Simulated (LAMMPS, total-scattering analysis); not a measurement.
# 31SiO2-28P2O5-42Er2O3 (mol %): melt, cool and scatter

Aim: a model of 31SiO2-28P2O5-42Er2O3 (mol %) on cooling, with the X-ray and neutron patterns it would give.

Method: classical molecular dynamics (LAMMPS) with the Morse and Coulomb pair potential with partial charges (Pedone, Malavasi, Menziani, Cormack and Segre, J. Phys. Chem. B 110, 11780 (2006)). Composition: Si 6.2, P 11.2, Er 16.8, O 65.7 atom %; 998 atoms.

## The run

The step of 2 fs has to resolve the fastest vibration, that of the lightest atoms and stiffest bonds. The random start is relaxed with capped moves and melted at fixed volume, so that it is forgotten as far as a few ps allow. The hottest part of the cooling also runs at fixed volume, because an open network can foam at zero pressure; below that the barostat finds the density. Long-range Coulomb forces go by PPPM, as in the potential's fit.

The input, in.lmp:

```
# melt and quench of 31SiO2-28P2O5-42Er2O3 (mol %)
units metal
atom_style charge
boundary p p p
region box block 0 24.1851 0 24.1851 0 24.1851
create_box 4 box
mass 1 28.0850   # Si
mass 2 30.9738   # P
mass 3 167.2590   # Er
mass 4 15.9990   # O
create_atoms 1 random 62 2350 NULL overlap 1.5 maxtry 2000
create_atoms 2 random 112 2357 NULL overlap 1.5 maxtry 2000
create_atoms 3 random 168 2364 NULL overlap 1.5 maxtry 2000
create_atoms 4 random 656 2371 NULL overlap 1.5 maxtry 2000
pair_style hybrid/overlay pedone 5.5 coul/long 8.0
pair_coeff * * coul/long
pair_coeff 1 4 pedone 0.340554 2.006700 2.100000 1   # Si-O
pair_coeff 2 4 pedone 0.831326 2.585833 1.800790 1   # P-O
pair_coeff 3 4 pedone 0.040448 2.294078 2.837722 3   # Er-O
pair_coeff 4 4 pedone 0.042395 1.379316 3.618701 22   # O-O
set type 1 charge 2.4
set type 2 charge 3
set type 3 charge 1.8
set type 4 charge -1.2
kspace_style pppm 1.0e-4
neigh_modify delay 0 every 1 check yes
thermo_style custom step time temp pe press density
thermo_modify norm yes
timestep 0.002
thermo 100
minimize 1e-4 1e-4 200 2000
reset_timestep 0
velocity all create 3500 2351 mom yes dist gaussian
fix lim all nve/limit 0.05
fix lan all langevin 3500 3500 0.2 2352 zero yes
thermo 500
run 1000 post no
unfix lim
unfix lan
thermo 1333
fix md all nvt temp 3500 3500 0.2
run 4000 post no
unfix md
thermo 3250
fix md all nvt temp 3500 2200 0.2
run 6500 post no
unfix md
thermo 200
fix md all npt temp 2200 2000 0.2 iso 0 0 2
run 1000 post no
unfix md
thermo 1250
fix md all npt temp 2000 2000 0.2 iso 0 0 2
run 2500 post no
unfix md
print "== production at 2000 K"
dump d all custom 200 s0.traj id type xu yu zu
dump_modify d sort id format float %.3f
thermo 100
fix md all npt temp 2000 2000 0.2 iso 0 0 2
run 4000 post no
unfix md
undump d
[... 1 more blocks of the same form, at 1500 K ...]
thermo 1200
fix md all npt temp 1500 300 0.2 iso 0 0 2
run 6000 post no
unfix md
thermo 1250
fix md all npt temp 300 300 0.2 iso 0 0 2
run 2500 post no
unfix md
print "== production at 300 K"
dump d all custom 200 s2.traj id type xu yu zu
dump_modify d sort id format float %.3f
thermo 100
fix md all npt temp 300 300 0.2 iso 0 0 2
run 4000 post no
unfix md
undump d
```

```console
$ lmp -in in.lmp -log none -nocite
```

```text
[a thinned log: between the lines shown up to 5 are left out unmarked, longer gaps are marked]
LAMMPS (22 Jul 2025 - Update 4)
Created orthogonal box = (0 0 0) to (24.1851 24.1851 24.1851)
Created 62 atoms
Created 112 atoms
Created 168 atoms
Created 656 atoms
PPPM initialization ...
  G vector (1/distance) = 0.3727709
  grid = 24 24 24
  estimated relative force accuracy = 0.0001042775
   Step          Time           Temp          PotEng         Press         Density
         0   0              0              1.8304815      997040         5.1419871
       100   0.2            0             -16.603447      16364.295      5.1419871
       134   0.268          0             -16.713862      10189.128      5.1419871
      1.83048152819584  -16.7122416925792  -16.7138617410138
[... 8 lines left out ...]
      1000   2              1939.2545     -16.546629      37286.769      5.1419871
[... 8 lines left out ...]
      9750   19.5           2554.8265     -16.501388      32123.248      5.1419871
[... 8 lines left out ...]
     12400   24.8           1994.9271     -16.564003     -4478.1787      4.7219083
[... 7 lines left out ...]
== production at 2000 K (one thermo line in eight is kept)
   Step          Time           Temp          PotEng         Press         Density
[... 8 lines left out ...]
     19000   38             2115.5475     -16.576582     -1066.8851      4.5598716
[... 8 lines left out ...]
     22500   45             1526.0428     -16.672828      6116.823       4.7773756
== production at 1500 K (one thermo line in eight is kept)
     26400   52.8           1515.9672     -16.695844      551.77985      4.7613847
[... 8 lines left out ...]
     32400   64.8           636.27938     -16.819511      2716.9405      4.9174373
[... 7 lines left out ...]
     36500   73             315.70182     -16.869827      6299.7188      4.9863695
Loop time of 11.1494 s on 1 MPI rank(s) for 2500 steps with 998 atoms
== production at 300 K (one thermo line in eight is kept)
   Step          Time           Temp          PotEng         Press         Density
     36500   73             315.70182     -16.869827      6299.8034      4.9863695
     37300   74.6           298.6106      -16.868413     -3041.9895      4.959952
     38100   76.2           285.11314     -16.868873     -1384.6913      4.9518618
     38900   77.8           311.5593      -16.86871       6431.4         4.988399
     39700   79.4           294.95004     -16.868856     -1110.945       4.9622597
     40500   81             299.73249     -16.868675     -2248.611       4.9853673
Loop time of 17.8892 s on 1 MPI rank(s) for 4000 steps with 998 atoms
```

It took 2.9 min on 1 thread of Arm Neoverse V2 (shared host), peak memory 0.1 GiB.

## Analysis

The totals are in Faber–Ziman form. Below 4 Å⁻¹ the partials are summed on the cell's own reciprocal vectors (from 0.25 Å⁻¹) and folded with a Gaussian of σ = 0.07 Å⁻¹; above it they are transforms of g(r) out to 12.4 Å, tapered over the last 40 %. X-rays take neutral-atom form factors, neutrons coherent lengths (Si 4.15071, P 5.13, Er 7.79, O 5.8037 fm). Absorption by Er is ignored. G(r) = 4πrρ₀[g(r) − 1] carries the resolution of a Lorch-windowed transform up to 20 Å⁻¹. The patterns are simulated, not measured. The potential has fixed partial charges and no three-body term, so angles and changes of cation coordination with composition are its weak points, and some glasses come out too dense. Each stop is averaged over 20 or 21 frames.

| T (K) | state | density (g/cm³) | first clear X-ray maximum (Å⁻¹) | its height (X-ray) | first clear neutron maximum (Å⁻¹) | its height (neutron) | P–O (Å) | O around P | Si–O (Å) | O on one former (%) | held | D over the elements, rough (10⁻⁹ m²/s) |
| --- | --- | --- | --- | --- | --- | --- | --- | --- | --- | --- | --- | --- |
| 2000 | viscous | 4.630 | 2.07 | 1.85 | 1.78 | 1.13 | 1.52 | 4.00 | 1.58 | 75.3 | pressure | 0.33 to 0.62 |
| 1500 | rigid | 4.768 | 2.05 | 1.85 | 1.79 | 1.12 | 1.52 | 4.00 | 1.60 | 76.0 | pressure | - |
| 300 | rigid | 4.968 | 2.09 | 2.08 | 1.82 | 1.20 | 1.52 | 4.00 | 1.60 | 75.9 | pressure | - |

X-ray S(Q):

```csv
Q (Å⁻¹),2000 K,1500 K,300 K
0.8,-0.74,-0.78,-0.77
1.1,-0.41,-0.35,-0.31
1.4,0.04,-0.03,0.02
1.7,0.98,0.80,0.57
2.0,1.79,1.79,1.84
2.3,1.28,1.52,1.58
2.6,0.32,0.33,0.38
2.9,0.68,0.66,0.37
3.2,1.06,0.98,0.90
3.5,1.27,1.23,1.51
3.8,1.32,1.37,1.41
4.1,1.13,1.15,1.33
4.4,0.85,0.85,0.85
4.7,0.76,0.74,0.67
5.0,0.87,0.83,0.68
5.3,1.03,0.99,0.93
5.6,1.13,1.16,1.25
5.9,1.12,1.15,1.23
6.2,1.03,1.04,1.10
6.5,0.98,0.98,0.99
6.8,0.96,0.95,0.86
7.1,0.97,0.96,0.92
7.4,0.99,0.99,1.00
7.7,0.97,0.97,0.99
8.0,0.97,0.97,0.96
8.3,0.99,0.99,0.98
8.6,1.02,1.02,0.98
8.9,1.03,1.05,1.05
```

At 300 K the maxima of S(Q), Q in Å⁻¹ (height), are X-ray: 2.09 (2.08), 3.14 (0.96), 3.51 (1.51), 5.72 (1.29); neutron: 1.82 (1.20), 3.48 (1.21), 5.71 (1.27), 8.60 (1.12). Its shells:

| pair | first peak (Å) | g there | first minimum (Å) | g there | neighbours | X-ray weight (f = Z) | neutron weight |
| --- | --- | --- | --- | --- | --- | --- | --- |
| P–O | 1.52 | 32.4 | 1.96 | 0.00 | 4.0 O per P, 0.7 P per O | 0.05 | 0.12 |
| Si–O | 1.60 | 16.6 | 2.04 | 0.00 | 4.0 O per Si, 0.4 Si per O | 0.02 | 0.06 |
| Er–O | 2.23 | 7.3 | 3.04 | 0.21 | 5.8 O per Er, 1.5 Er per O | 0.32 | 0.28 |
| O–O | 2.50 | 3.7 | 2.82 | 0.90 | 3.4 | 0.07 | 0.41 |
| P–P | 3.09 | 2.0 | 3.46 | 0.00 | 0.2 | 0.01 | 0.01 |
| Si–P | 3.14 | 4.8 | 3.50 | 0.01 | 1.0 P per Si, 0.5 Si per P | 0.01 | 0.01 |
| Si–Si | 3.16 | 6.2 | 3.52 | 0.02 | 0.8 | 0.00 | 0.00 |
| Er–Er | 3.48 | 2.4 | 4.66 | 0.45 | 4.2 | 0.35 | 0.05 |
| P–Er | 3.62 | 5.9 | 4.24 | 0.43 | 4.6 Er per P, 3.1 P per Er | 0.10 | 0.04 |
| Si–Er | 3.63 | 3.7 | 4.14 | 0.32 | 4.0 Er per Si, 1.5 Si per Er | 0.05 | 0.02 |

Bonded neighbours (only these pairs count: cutoffs Si–O 2.04 Å, P–O 1.96 Å, Er–O 3.04 Å): Si: 4 100 %; P: 4 100 %; Er: 4 0.6 %, 5 30 %, 6 58 %, 7 11 %, 8 1.3 %; O: 2 49 %, 3 45 %, 4 5.3 %. Bridging oxygens per network former of four or fewer bonds: Si: Q0 11 %, Q1 26 %, Q2 40 %, Q3 19 %, Q4 3.2 %; P: Q0 41 %, Q1 41 %, Q2 16 %, Q3 1.8 %. Oxygen by network formers bound (Si, B, P, Ge and Al count): none 9.0 %, one 76 %, two 15 %. O–Si–O peak at 110°, O–P–O peak at 110° and P–O–Si peak at 166°. These counts come from 4 frames.

The tapered transform alone would put 1.93 at the X-ray maximum of 2.09 Å⁻¹, where the reciprocal vectors give 2.08: a cut in r lowers sharp peaks, which is why the direct sum is used there.

**Reading.** From 2000 to 300 K the sample goes from a slowly flowing liquid to rigid on the time of the run, and the density goes from 4.630 to 4.968 g/cm³. The first P–O shell holds 4.0 O at 1.52 Å, and g falls to nearly zero behind it. The first Si–O shell holds 4.0 O at 1.60 Å, and g falls to nearly zero behind it. Anions around each cation, with the position of the first peak: Er 5.8 (Er–O 2.23 Å, to 3.04 Å), Si 4.0 (Si–O 1.60 Å, to 2.04 Å) and P 4.0 (P–O 1.52 Å, to 1.96 Å). The weights that differ most between the probes (X-ray, neutron): O–O 0.07 and 0.41, Er–Er 0.35 and 0.05 and P–O 0.05 and 0.12. The first neutron maximum, at 1.82 Å⁻¹, has Q r₁ = 2.8, far below the 7.7 of dense packing: it marks order on a period of 3.4 Å, between structural units. The quench is many orders of magnitude faster than melt spinning, so the glass is little relaxed.

[Logs are printed without paths, hosts, clocks, repeated set-up lines and the standing remarks that a program may print on its own settings, such as how far it seeks lower states.]
